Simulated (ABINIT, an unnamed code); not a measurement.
Two runs on CsPbCl3 (Pm-3m).

```cif
data_structure
_symmetry_space_group_name_H-M 'P 1'
_symmetry_Int_Tables_number 1
_cell_length_a 5.6050
_cell_length_b 5.6050
_cell_length_c 5.6050
_cell_angle_alpha 90.000
_cell_angle_beta 90.000
_cell_angle_gamma 90.000
_cell_volume 176.09
loop_
_atom_site_label
_atom_site_type_symbol
_atom_site_fract_x
_atom_site_fract_y
_atom_site_fract_z
_atom_site_occupancy
Cs1 Cs 0.00000 0.00000 0.00000 1
Pb2 Pb 0.50000 0.50000 0.50000 1
Cl3 Cl 0.50000 0.50000 0.00000 1
Cl4 Cl 0.00000 0.50000 0.50000 1
Cl5 Cl 0.50000 0.00000 0.50000 1
```

The cell and positions come from the Crystallography Open Database and are kept as given unless a step says otherwise. Spin-orbit coupling is left out unless a run names it.

The first (ABINIT, G0W0 on PBEsol, norm-conserving files, 2×2×2 mesh, 138 bands, screening to 114.3 eV, Godby-Needs plasmon pole) moved the gap on the mesh from 1.80 eV to 3.08 eV.

**Question.** What gap does the second give (unnamed code, G0W0 on PBEsol, PAW, 2×2×2 mesh, 138 bands, screening to 114.29 eV, contour deformation)?

2.82 eV, that is −0.26 eV from the first. The starting gaps already differ by −0.07 eV, and the corrections by −0.19 eV.

In the G0W0 run levels were corrected at 2 k points alone, so a gap called «on the mesh» is the least over those, and an edge elsewhere would be missed.

The 2×2×2 mesh is coarse for this cell (its supercell is 11 Å along the shortest edge). The RPA ε∞ on it, from the PBEsol start, is 8.59; such meshes misread the long-range screening, most where the gap is narrow.

Wall times in the study that this comes from, which may hold more runs than are used here (PBEsol, CsPbCl3, 5 atoms), on shared hosts:

| program | run | k-mesh | cutoff | bands | empty bands | screening cutoff | frequencies | hardware | wall time |
| --- | --- | --- | --- | --- | --- | --- | --- | --- | --- |
| unnamed code | G0W0 | 2×2×2 | 420 eV | – | 116 | 114.3 eV | contour deformation | 4 threads of Arm Neoverse V2 | 5.9 s |

Each time is that of one step. Some steps read the files of earlier runs, which need not all be listed here.

[Paths, hosts, dates, memory and timing lines, banners, echoed tables and standing remarks are left out of the program output.]

[Logs are printed without paths, hosts, clocks, repeated set-up lines and the standing remarks that a program may print on its own settings, such as how far it seeks lower states.]

[Runs of the session that timed out or met a known fault of the program may be left out.]

[Hosts, paths, dates, database ids (printed as entryN), source tags and the programs' standing remarks are cut or masked in the printed files.]

[G0W0 gaps are taken among the corrected bands and points alone; a level outside them can change the order at an edge.]

[Where the unnamed code stands beside ABINIT at settings called matched, ABINIT's density can come from a denser mesh and the files from another edition; pairs whose starting gaps differed by over 0.03 eV were left out, so agreement reads better than it is.]
